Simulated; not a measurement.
# NbC (Fm-3m): electron–phonon coupling and resistivity

Question: is the lattice of NbC (Fm-3m) stable, and if so, what are its coupling constant and resistivity?

Calculated with an electronic-structure code; DFT PBE, scalar-relativistic, plane waves, PAW.

This is a report of a sequence of runs, with most program output left out.

## 1. Starting point

Symmetry: Fm-3m, No. 225, cubic system. The conventional cell has a = 4.469 Å, b = 4.469 Å, c = 4.469 Å, α = 90.00°, β = 90.00°, γ = 90.00°. Nearest to Nb lie 6 C at 2.23 Å. C has 6 Nb at 2.23 Å nearest. Farther neighbours are not listed.

## 2. Relaxing cell and atoms

Lattice constant and positions set the bands and the force constants, so the cell is relaxed first.

input.yaml

```yaml
crystal:
  lattice:
    - [0.0, 2.23455, 2.23455]
    - [2.23455, 0.0, 2.23455]
    - [2.23455, 2.23455, 0.0]
  atoms:
    - { symbol: Nb, position: [0.0, 0.0, 0.0] }
    - { symbol: C, position: [0.5, 0.5, 0.5] }
kpoints:
  mp_grid: { grid: [12, 12, 12] }
hamiltonian:
  xc: pbe
scf:
  occupations: { method: gaussian, width: 0.1 }
output:
  forces: true
  stress: true
  eigenvalues: true
  write_density: true
  write_potential: true
  elf: true
  volumetric_format: npy
relax:
  adjacent_minimum: "off"
  f_tol: 0.005
  max_steps: 80
  cell: { stress_tol: 0.05 }
```

Command:

```bash
> dft run input.yaml --threads 4 --pin off --max-ram 10240MiB --backend cpu --events-out ev --progress --plain --runs-dir out
```

The job ended after 1.7 s (4 threads of Arm Neoverse V2, shared host; peak memory 0.31 GiB; 5.7 s of CPU time).

The steps of the relaxation:

```csv
step,energy less that of the first step (eV),largest force component (eV/Å),pressure (GPa),volume (Å³)
1,0.0000,0.0000,3.35,22.32
2,-0.0014,0.0000,-1.61,22.68
3,-0.0022,0.0000,-0.03,22.56
4*,-0.0025,0.0000,-0.01,22.56
```

Relaxation steps marked * repeat the geometry before them on a plane-wave basis chosen anew for their cell, so energy and pressure can jump there.

Forces are held to the 48 operations that the run works with; a distortion that breaks them can't arise in this run.

```csv
"conventional cell, symmetrised",before,after,change
a (Å),4.469,4.485,+0.4 %
b (Å),4.469,4.485,+0.4 %
c (Å),4.469,4.485,+0.4 %
volume (Å³/atom),11.16,11.28,+1.1 %
```

The relaxed structure:

```cif
data_structure
_symmetry_space_group_name_H-M 'P 1'
_symmetry_Int_Tables_number 1
_cell_length_a 3.1717
_cell_length_b 3.1717
_cell_length_c 3.1717
_cell_angle_alpha 60.000
_cell_angle_beta 60.000
_cell_angle_gamma 60.000
_cell_volume 22.56
loop_
_atom_site_label
_atom_site_type_symbol
_atom_site_fract_x
_atom_site_fract_y
_atom_site_fract_z
_atom_site_occupancy
Nb1 Nb 0.00000 0.00000 0.00000 1
C2 C 0.50000 0.50000 0.50000 1
```

This step gave:

| Property | Result |
| --- | --- |
| pressure | -0.009702 GPa |
| volume per atom | 11.28 Å³ |
| metallic on mesh | yes |
| gap on the k-mesh | 0 eV |

Electrostatic potential energy in the ac plane of the conventional cell at fractional y = 0.000, with atoms of Nb and C within 0.2 Å of it. With pseudopotentials it is smooth inside the atoms' cores, unlike the true potential.

Ten even steps from '0' (-68 eV) to '9' (18 eV), each cell a mean:
```
01589731589730
24799976899853
77999999999987
99999988999999
89999755689998
46997411269985
04897200158961
15897300158973
68998532479997
99999877799999
89999999999998
56899988999975
12699854699741
01589610489720
```
Columns run along a (4.5 Å; values clipped at the 3rd and 97th percentile), rows up along c (4.5 Å), edges of the conventional cell, whose origin can differ from the input's. Atoms in or near the plane, at fractional coordinates: Nb at (0.00, 0.00), Nb at (0.50, 0.50), C at (0.50, 0.00), C at (0.00, 0.50).

ELF in the ac plane of the conventional cell at fractional y = 0.000, with atoms of Nb and C within 0.2 Å of it. It is the smooth field of the valence electrons, not physical close to the nuclei.

Values, 14 rows by 14 columns, each cell a mean:
```
0.47 0.72 0.59 0.26 0.57 0.73 0.42 0.30 0.63 0.72 0.36 0.38 0.72 0.57
0.73 0.69 0.39 0.22 0.53 0.75 0.73 0.71 0.76 0.68 0.34 0.25 0.57 0.72
0.42 0.31 0.18 0.21 0.40 0.53 0.57 0.58 0.56 0.47 0.29 0.18 0.25 0.38
0.36 0.35 0.33 0.27 0.21 0.22 0.26 0.28 0.25 0.21 0.23 0.29 0.34 0.36
0.72 0.71 0.61 0.33 0.18 0.39 0.59 0.63 0.51 0.27 0.21 0.47 0.68 0.72
0.54 0.70 0.71 0.35 0.31 0.69 0.72 0.66 0.73 0.51 0.25 0.56 0.76 0.63
0.13 0.54 0.72 0.36 0.42 0.73 0.47 0.26 0.66 0.63 0.28 0.58 0.71 0.30
0.30 0.63 0.72 0.36 0.38 0.72 0.57 0.47 0.72 0.59 0.26 0.57 0.73 0.42
0.71 0.76 0.68 0.34 0.25 0.57 0.72 0.73 0.69 0.39 0.22 0.53 0.75 0.73
0.58 0.56 0.47 0.29 0.18 0.25 0.38 0.42 0.31 0.18 0.21 0.40 0.53 0.57
0.28 0.25 0.21 0.23 0.29 0.34 0.36 0.36 0.35 0.33 0.27 0.21 0.22 0.26
0.63 0.51 0.27 0.21 0.47 0.68 0.72 0.72 0.71 0.61 0.33 0.18 0.39 0.59
0.66 0.73 0.51 0.25 0.56 0.76 0.63 0.54 0.70 0.71 0.35 0.31 0.69 0.72
0.26 0.66 0.63 0.28 0.58 0.71 0.30 0.13 0.54 0.72 0.36 0.42 0.73 0.47
```
Columns run along a (4.5 Å), rows up along c (4.5 Å), edges of the conventional cell, whose origin can differ from the input's. Atoms in or near the plane, at fractional coordinates: Nb at (0.00, 0.00), Nb at (0.50, 0.50), C at (0.50, 0.00), C at (0.00, 0.50).

Valence density in the ac plane of the conventional cell at fractional y = 0.000, with atoms of Nb and C within 0.2 Å of it. It is the smooth field of the valence electrons, not physical close to the nuclei.

Ten even steps from '0' (0.2 e/Å³) to '9' (5.0 e/Å³), each cell a mean:
```
98300123210169
74100112100026
11000000000001
00000000000000
10000134200001
22001489720012
32101799940023
32101699830012
21000267410011
00000011100000
00000000000000
42000011000013
97200122200148
99400233210179
```
Columns run along a (4.5 Å), rows up along c (4.5 Å), edges of the conventional cell, whose origin can differ from the input's. Atoms in or near the plane, at fractional coordinates: Nb at (0.00, 0.00), Nb at (0.50, 0.50), C at (0.50, 0.00), C at (0.00, 0.50).

The largest force is now zero by symmetry and the largest stress component 0.0097 GPa, small enough for phonons.

## 3. Lattice stability: q 2×2×2, k 6×6×6

Couplings are defined for a stable lattice alone, so phonons come first.

input.yaml

```yaml
crystal:
  lattice:
    - [0.0, 2.2427187086, 2.2427187086]
    - [2.2427187086, 0.0, 2.2427187086]
    - [2.2427187086, 2.2427187086, 0.0]
  atoms:
    - { symbol: Nb, position: [0.0, 0.0, 0.0] }
    - { symbol: C, position: [0.5, 0.5, 0.5] }
kpoints:
  mp_grid: { grid: [6, 6, 6] }
hamiltonian:
  xc: pbe
scf:
  occupations: { method: methfessel_paxton, width: 0.2 }
output:
  eigenvalues: true
phonons:
  method: dfpt
  qmesh: [2, 2, 2]
  temperatures: { t_max: 1000, t_step: 50 }
  qpath:
    path:
      - [[0.0, 0.0, 0.0], [0.5, 0.0, 0.5], [0.625, 0.25, 0.625]]
      - [[0.375, 0.375, 0.75], [0.0, 0.0, 0.0], [0.5, 0.5, 0.5], [0.5, 0.25, 0.75], [0.5, 0.0, 0.5]]
    npoints: 10
```

It took 3.2 s on 4 threads; peak memory 0.4 GiB; 11 s of CPU time.

Numbers from this step:

- zero point energy: 0.1369 eV/cell
- share of imaginary modes in the plain interpolation between solved wavevectors: 0
- highest frequency, solved or plainly interpolated: 663.9 cm⁻¹
- Debye temperature (second moment): 776 K

Solved on the 2×2×2 mesh alone; all other wavevectors are interpolated. Phonon branches along the path, in cm⁻¹:

```csv
point,branch 1,branch 2,branch 3,branch 4,branch 5,branch 6
Γ,0,0,0,478,478,478
halfway,142,142,183,524,524,550
X,193,193,238,502,502,561
halfway,188,197,233,510,520,568
U,176,204,217,531,561,581
jump to K,176,204,217,531,561,581
halfway,125,145,187,535,556,585
Γ,0,0,0,478,478,478
halfway,114,114,174,530,530,574
L,130,130,223,585,585,664
halfway,156,174,220,559,577,621
W,186,208,208,539,569,569
halfway,190,196,228,521,530,571
X,193,193,238,502,502,561
```

Lowest modes at the softest wavevector of the mesh. Modes at q = (0.000, 0.500, 0.000), with each element's share of the kinetic energy:

```csv
mode,frequency (cm⁻¹),Nb %,C %
1,130.2,100,0
2,130.2,100,0
3,223.4,100,0
4,585.3,0,100
5,585.3,0,100
6,663.9,0,100
```

Displacements in mode 1 (130.2 cm⁻¹), the largest set to 1, in the home cell:
```
Nb1 0.00 1.00 1.00
C2  0.00 0.00 0.00
```

Displacements in mode 3 (223.4 cm⁻¹), the largest set to 1, in the home cell:
```
Nb1  1.00 -1.00  1.00
C2   0.00  0.00  0.00
```

Among the solved wavevectors the lowest mode, translations apart, is 130 cm⁻¹, so these are real on this k mesh.

## 4. Electron–phonon run: q 2×2×2, k 6×6×6, scattering 12×12×12

The cheapest meshes give a first estimate and the cost of a run.

input.yaml, as its differences from that of step 3:

```diff
@@ -25 +25,6 @@
     npoints: 10
+  electrical_resistivity:
+    mesh: [12, 12, 12]
+    temperatures: [20.0, 50.0, 80.0, 100.0, 150.0, 200.0, 273.0, 300.0, 400.0, 500.0, 600.0, 800.0]
+  superconductivity: { mesh: [12, 12, 12], eliashberg_equations: false }
+  electron_occupations: "off"
```

Run time: 16 s. Hardware: 4 threads; peak memory 0.53 GiB.

Numbers from this step:

| Item | Value |
| --- | --- |
| resistivity at 300 K | 16.7 μΩ cm |
| coupling constant λ | 0.7689 |
| density of states at the Fermi level | 0.3675 states/eV a spin and cell |
| log mean phonon energy ħω_log | 29.12 meV |
| transport coupling constant λ_tr | 0.907, 0.907, 0.907 (xx, yy, zz) |
| Drude plasma energy | 7.347, 7.347, 7.347 eV (xx, yy, zz) |
| resistivity times mean free path | 7.323, 7.323, 7.323 × 10⁻¹⁶ Ω m² (xx, yy, zz) |
| second-moment phonon energy ħω₂ | 40.42 meV |
| coupling λ by branch | 0.207, 0.126, 0.238, 0.0656, 0.0611, 0.071 (branches by rank of frequency) |

Some points of the scattering mesh along the symmetry lines, up to three branches each (those of largest λ), at most 39 rows; the frequencies are those of the scattering step, which can differ from the solved and plainly interpolated ones; single rows converge slowly. Mode couplings:

```csv
q1,q2,q3,branch,ħω (meV),λ_q,half width (meV)
0.1667,0,0.1667,1,13.22,0.0966,0.0195
0.1667,0,0.1667,3,17.22,0.267,0.0913
0.1667,0,0.1667,6,64.68,0.1,0.485
0.4167,0,0.4167,1,23.16,0.104,0.0647
0.4167,0,0.4167,2,23.16,0.104,0.0647
0.4167,0,0.4167,3,28.78,0.0765,0.0732
0.5833,0.1667,0.5833,1,22.93,0.15,0.0913
0.5833,0.1667,0.5833,2,24.71,0.15,0.106
0.5833,0.1667,0.5833,5,65.98,0.0778,0.391
0.25,0.25,0.25,1,14.07,0.119,0.0273
0.25,0.25,0.25,2,14.07,0.119,0.0273
0.25,0.25,0.25,3,21.59,0.101,0.0542
0.4167,0.4167,0.4167,1,16.04,0.317,0.0943
0.4167,0.4167,0.4167,2,16.04,0.317,0.0943
0.4167,0.4167,0.4167,3,27.06,0.363,0.307
0.5,0.4167,0.5833,1,17.71,0.398,0.144
0.5,0.4167,0.5833,2,19.03,0.208,0.087
0.5,0.4167,0.5833,3,27.51,0.398,0.348
0.5,0.1667,0.6667,1,23.33,0.298,0.187
0.5,0.1667,0.6667,2,24.61,0.105,0.0735
0.5,0.1667,0.6667,4,65.69,0.0874,0.435
0.5,0,0.5,1,23.96,0.12,0.0794
0.5,0,0.5,2,23.96,0.12,0.0794
0.5,0,0.5,4,62.19,0.0592,0.264
```

By its own test the run is not converged in the mesh. λ = 0.769 and 16.7 μΩ cm at 300 K. The run's own test puts 6 % between its two finest meshes on the component of the resistivity at 300 K that moves most, so it is not converged. By the run's own test λ moves by 13 % between its two finest scattering meshes.

(Continued in part 2 of 2.)

[Logs are printed without paths, hosts, clocks, repeated set-up lines and the standing remarks that a program may print on its own settings, such as how far it seeks lower states.]

[Hosts, paths, dates, database ids (printed as entryN), source tags and the programs' standing remarks are cut or masked in the printed files.]
